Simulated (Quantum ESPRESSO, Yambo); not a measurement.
# Excitons of MoSe2 (R3m): kernels and approximations, part 4 of 4

Aim: follow the lowest exciton of MoSe2 (R3m) as the mesh is refined.

Quantum ESPRESSO 7.5 and Yambo 5.3.0; LDA and many-body steps on it, plane waves. Known limits of the many-body steps: not at the basis limit; no spin-orbit coupling; bindings not settled in the k mesh.

So far. Step 16 (Triplet (no exchange term)): The lowest triplet lies at 1.860 eV; without spin-orbit coupling triplets are dark, so no spectrum is read. Step 17 (Empty states on the mesh, 10×10×10 mesh, 46 bands): On this mesh the gap is 1.094 eV.

**19. k mesh (10×10×10)**

This step: Bethe-Salpeter equation on LDA with a scissors shift, plane waves, norm-conserving pseudopotentials.

The input, bse12.in:

```
optics
bss
bse
em1s
dipoles
rim_cut
RandQpts= 1000000
RandGvec= 1 RL
Chimod= "HARTREE"
BSKmod= "SEX"
BSEmod= "resonant"
BSSmod= "d"
BSENGexx= 20 Ry
BSENGBlk= 4 Ry
% BSEQptR
 1 | 1 |
%
% BSEBands
 30 | 33 |
%
% BEnRange
 0 | 4 | eV
%
% BDmRange
 0.1 | 0.1 | eV
%
BEnSteps= 81
% BLongDir
 1 | 0 | 0 |
%
% BndsRnXs
 23 | 46 |
%
NGsBlkXs= 4 Ry
% LongDrXs
 1 | 1 | 1 |
%
% KfnQP_E
 0.531 | 1.0 | 1.0 |
%
WRbsWF
FFTGvecs= 47 Ry
```

Command:

```console
OMP_NUM_THREADS=1 mpirun -n 4 yambo -F bse12.in -J bse12 -C bse12 > bse12.log
```

The program printed:

```text
 Yambo, version 5.3.0

 [02] CORE Variables Setup
 =========================

  [... cell, symmetries and grids as in the set-up ...]

  [02.05] Energies & Occupations
  ==============================

  [X] === General ===
  [X] Electronic Temperature                        :  0.000000  0.000000 [eV K]
  [X] Bosonic    Temperature                        :  0.000000  0.000000 [eV K]
  [X] Finite Temperature mode                       : no
  [X] El. density                                   :  0.94676E+24 [cm-3]
[...]
[08.01.04] Independent Particles properties @q1
   ===============================================

   ==========================================================

   [BSE] Exchange components :   709
   [BSE] Correlation components :    57   527

    [08.01.05.01] Screened interaction header I/O
    =============================================

    [08.01.05.02] Main kernel loop
    ==============================

    [08.01.05.03] Wave-Function Phases
    ==================================

    [BSE] WF phases found       :  80.29813 [o/o]

   [08.01.06] BSE solver(s) @q1
   ============================

   [08.01.07] Diago Solver @q1
   ===========================

 [11] Game Over & Game summary
```

Numbers from this step:

| Property | Result |
| --- | --- |
| transitions in the window | 4000 |
| direct gap of the transition levels | 2.141 eV |
| lowest state | 1.912 eV |
| first strong exciton (over a fiftieth of the strongest listed) | 1.912 eV |
| binding of the lowest state below the direct gap | 0.2293 eV |
| Coulomb term of one mesh cell | 0.08241 eV |

The lowest state lies at 1.912 eV, 0.229 eV under the direct gap.

Field along x; broadening 0.1 eV; transition window only. Limits: finite bands, cutoff and mesh; no spin-orbit coupling. Table of ε₂ by photon energy; read off at these points:

```tsv
photon energy (eV)	BSE	no electron-hole interaction
0.00	0.150	0.124
0.10	0.162	0.133
0.20	0.177	0.143
0.30	0.193	0.155
0.45	0.222	0.175
0.55	0.246	0.191
0.65	0.274	0.209
0.75	0.307	0.231
0.85	0.348	0.256
0.95	0.398	0.286
1.10	0.502	0.343
1.20	0.599	0.393
1.30	0.733	0.455
1.40	0.932	0.536
1.50	1.25	0.646
1.60	1.82	0.802
1.75	4.31	1.21
1.85	10.0	1.75
1.90	13.5	2.21
1.95	12.4	2.92
2.05	7.09	6.09
2.15	7.30	12.1
2.25	10.3	8.67
2.40	10.1	9.71
2.50	15.6	10.3
2.60	22.5	9.54
2.65	25.2	11.0
2.70	24.3	13.0
2.80	22.0	20.4
2.90	24.7	22.4
3.00	25.8	19.9
3.05	24.3	19.9
3.15	19.4	23.6
3.25	17.0	24.2
3.35	12.8	21.4
3.45	10.8	18.3
3.55	9.25	15.2
3.70	9.04	11.4
3.80	7.74	10.1
3.90	5.84	10.6
4.00	4.97	8.73
```

The window of bands is narrower than in the first exciton run, so this row is not like for like with it.

The program warns that the window of bands cuts a degenerate level, which breaks the symmetry of states and spectrum.

**20. Triplet (no exchange term)**

bse13.in, as its differences from bse12.in of step 19:

```diff
@@ -12,3 +12,3 @@
 BSSmod= "d"
-BSENGexx= 20 Ry
+BSENGexx= 1 RL
 BSENGBlk= 4 Ry
```

Command:

```console
OMP_NUM_THREADS=1 mpirun -n 4 yambo -F bse13.in -J bse13,bse12_W -C bse13 > bse13.log
```

The program printed:

```text
 Yambo, version 5.3.0

 [02] CORE Variables Setup
 =========================

  [... cell, symmetries and grids as in the set-up ...]

  [02.05] Energies & Occupations
  ==============================

  [X] === General ===
  [X] Electronic Temperature                        :  0.000000  0.000000 [eV K]
  [X] Bosonic    Temperature                        :  0.000000  0.000000 [eV K]
  [X] Finite Temperature mode                       : no
  [X] El. density                                   :  0.94676E+24 [cm-3]
[...]
[06] Dipoles
 ============

  [06.01] Setup: observables and procedures
  =========================================

  [WARNING] [r,Vnl^pseudo] included in position and velocity dipoles.

  [WARNING] In case H contains other non local terms, these are neglected

 [07] Static Dielectric Matrix
 =============================

    [08.01.05.02] Main kernel loop
    ==============================

    [08.01.05.03] Wave-Function Phases
    ==================================

    [BSE] WF phases found       :  80.29813 [o/o]

   [08.01.06] BSE solver(s) @q1
   ============================

   [08.01.07] Diago Solver @q1
   ===========================

 [11] Game Over & Game summary
```

The lowest triplet lies at 1.863 eV; without spin-orbit coupling triplets are dark, so no spectrum is read.

The program warns that the window of bands cuts a degenerate level, which breaks the symmetry of states and spectrum.

**21. Spectrum in a wider window**

The input, bse14.in:

```
optics
bss
bse
em1s
dipoles
rim_cut
RandQpts= 1000000
RandGvec= 1 RL
Chimod= "HARTREE"
BSKmod= "SEX"
BSEmod= "resonant"
BSSmod= "h"
BSENGexx= 20 Ry
BSENGBlk= 4 Ry
% BSEQptR
 1 | 1 |
%
% BSEBands
 27 | 35 |
%
% BEnRange
 0 | 7 | eV
%
% BDmRange
 0.1 | 0.1 | eV
%
BEnSteps= 141
% BLongDir
 1 | 0 | 0 |
%
% BndsRnXs
 23 | 46 |
%
NGsBlkXs= 4 Ry
% LongDrXs
 1 | 1 | 1 |
%
% KfnQP_E
 0.531 | 1.0 | 1.0 |
%
BSHayTrs= -0.02
FFTGvecs= 47 Ry
```

Command:

```console
OMP_NUM_THREADS=1 mpirun -n 4 yambo -F bse14.in -J bse14,bse12_W -C bse14 > bse14.log
```

The program printed:

```text
 Yambo, version 5.3.0

 [02] CORE Variables Setup
 =========================

  [... cell, symmetries and grids as in the set-up ...]

  [02.05] Energies & Occupations
  ==============================

  [X] === General ===
  [X] Electronic Temperature                        :  0.000000  0.000000 [eV K]
  [X] Bosonic    Temperature                        :  0.000000  0.000000 [eV K]
  [X] Finite Temperature mode                       : no
  [X] El. density                                   :  0.94676E+24 [cm-3]
[...]
============================

   [08.01.07] Haydock Solver in the optics basis @q1 using the hermitian scheme
   ============================================================================

   Accuracy (requested)      : -0.020000 [o/o]

   [WARNING] [EPS_extend] Possible inaccuracy in the EPS prolungation

   [WARNING] [EPS_extend] Possible inaccuracy in the EPS prolungation

   [WARNING] [EPS_extend] Possible inaccuracy in the EPS prolungation

[...]
[WARNING] [EPS_extend] Possible inaccuracy in the EPS prolungation

   [WARNING] [EPS_extend] Possible inaccuracy in the EPS prolungation
   Iterations                :   98

 [11] Game Over & Game summary
```

This step gave:

```
transitions in the window           : 20000
direct gap of the transition levels : 2.141 eV
```

The ε₂ has structure finer than the step of the table below, so its rows give means over 0.2 eV, whole bins alone (the curve runs from 0 to 7 eV). Peaks (eV: height): BSE 1.90: 14.6, 2.95: 35.6; no electron-hole interaction 2.15: 12.2, 3.25: 26.9.

Field along x; broadening 0.1 eV; transition window only. Limits: finite bands, cutoff and mesh; no spin-orbit coupling; exciton not shown settled in the k mesh. ε₂ against photon energy; means over each step:

```tsv
photon energy (eV)	BSE	no electron-hole interaction
0.2	0.252	0.193
0.4	0.297	0.223
0.6	0.357	0.261
0.8	0.442	0.311
1.0	0.567	0.380
1.2	0.771	0.480
1.4	1.17	0.638
1.6	2.27	0.928
1.8	8.10	1.63
2.0	10.4	4.86
2.2	9.70	10.3
2.4	12.9	9.66
2.6	25.3	10.7
2.8	29.3	19.8
3.0	33.7	21.4
3.2	25.4	25.8
3.4	18.4	24.8
3.6	19.1	18.1
3.8	17.9	16.8
4.0	16.2	17.5
4.2	13.6	16.8
4.4	9.80	15.9
4.6	11.4	12.6
4.8	10.2	13.5
5.0	7.08	14.6
5.2	7.03	10.1
5.4	6.50	9.36
5.6	6.23	8.65
5.8	6.50	8.08
6.0	6.49	7.74
6.2	6.00	7.69
6.4	3.98	7.80
6.6	3.25	5.79
6.8	2.32	4.10
```

The program warns that the window of bands cuts a degenerate level, which breaks the symmetry of states and spectrum.

**22. The runs together**

```tsv
run	mesh	transitions	broadening (eV)	direct gap (eV)	lowest state (eV)	binding (eV)	mesh cell's term (eV)	tallest peak (eV)	height
excitons	4×4×4	1280	0.1	2.627	2.266	0.361	0.241	2.60	39.8
triplet (no exchange term)	4×4×4	1280	0.1	2.627	2.178	0.449	0.241	-	-
k mesh (6×6×6)	6×6×6	3456	0.1	1.936	1.619	0.317	0.132	3.15	34.0
triplet (no exchange term)	6×6×6	3456	0.1	1.936	1.578	0.359	0.132	-	-
k mesh (8×8×8)	8×8×8	3072	0.1	2.196	1.919	0.277	0.102	2.80	27.0
triplet (no exchange term)	8×8×8	3072	0.1	2.196	1.860	0.336	0.102	-	-
k mesh (10×10×10)	10×10×10	4000	0.1	2.141	1.912	0.229	0.082	3.00	25.8
triplet (no exchange term)	10×10×10	4000	0.1	2.141	1.863	0.279	0.082	-	-
spectrum in a wider window	10×10×10	20000	0.1	2.141	-	-	-	2.95	35.6
```

**23. Results**

| Item | Value |
| --- | --- |
| excitons | lowest state 2.266 eV (not settled in the k mesh) |
| triplet (no exchange term) | lowest state 2.178 eV (not settled in the k mesh) |
| k mesh (6×6×6) | lowest state 1.619 eV |
| triplet (no exchange term) | lowest state 1.578 eV |
| k mesh (8×8×8) | lowest state 1.919 eV |
| triplet (no exchange term) | lowest state 1.860 eV |
| k mesh (10×10×10) | lowest state 1.912 eV |
| triplet (no exchange term) | lowest state 1.863 eV |
| spectrum in a wider window | tallest peak 3.0 eV |

In words: On the 4×4×4 mesh the lowest exciton lies at 2.266 eV, 0.361 eV below the direct gap; one cell of the mesh carries a screened Coulomb term of 0.24 eV by a cubic estimate, rough for this lattice, so this binding is not shown settled. Triplet (no exchange term), against «excitons (4×4×4)»: the lowest state moves by −0.088 eV (keys changed: BSENGexx). Triplets are dark. k mesh (6×6×6), against «excitons (4×4×4)»: the lowest state moves by −0.647 eV (keys changed: BSEBands, BEnSteps, BEnRange, the mesh and the band window). Triplet (no exchange term), against «k mesh (6×6×6)»: the lowest state moves by −0.041 eV (keys changed: BSENGexx). Triplets are dark. k mesh (8×8×8), against «k mesh (6×6×6)»: the lowest state moves by +0.300 eV (keys changed: BSEBands, the mesh and the band window). Triplet (no exchange term), against «k mesh (8×8×8)»: the lowest state moves by −0.059 eV (keys changed: BSENGexx). Triplets are dark. k mesh (10×10×10), against «k mesh (8×8×8)»: the lowest state moves by −0.007 eV (keys changed: BSEBands, the mesh and the band window). Triplet (no exchange term), against «k mesh (10×10×10)»: the lowest state moves by −0.049 eV (keys changed: BSENGexx). Triplets are dark. Spectrum in a wider window, against «k mesh (10×10×10)»: the tallest peak goes from 3.00 eV to 2.95 eV (keys changed: BSEBands, BSSmod, BEnSteps, BSHayTrs, BEnRange and the band window). A rigid shift treats all transitions alike. In the G0W0 table the openings from the upper filled bands to the empty bands at the same k run from +0.53 to +0.92 eV (median +0.71), where the shift is +0.53 eV, so peaks stand off by such differences. Lines within a few meV of each other can be one level split by numerical noise, or distinct levels. Screening is static and electronic alone, and only transitions inside the band window count. The many-body steps are scalar-relativistic: spin-orbit coupling is not in them.

[Paths, hosts, dates, memory and timing lines, banners, echoed tables and standing remarks are left out of the program output.]

[Logs are printed without paths, hosts, clocks, repeated set-up lines and the standing remarks that a program may print on its own settings, such as how far it seeks lower states.]

[Runs of the session that timed out or met a known fault of the program may be left out.]

[Hosts, paths, dates, database ids (printed as entryN), source tags and the programs' standing remarks are cut or masked in the printed files.]
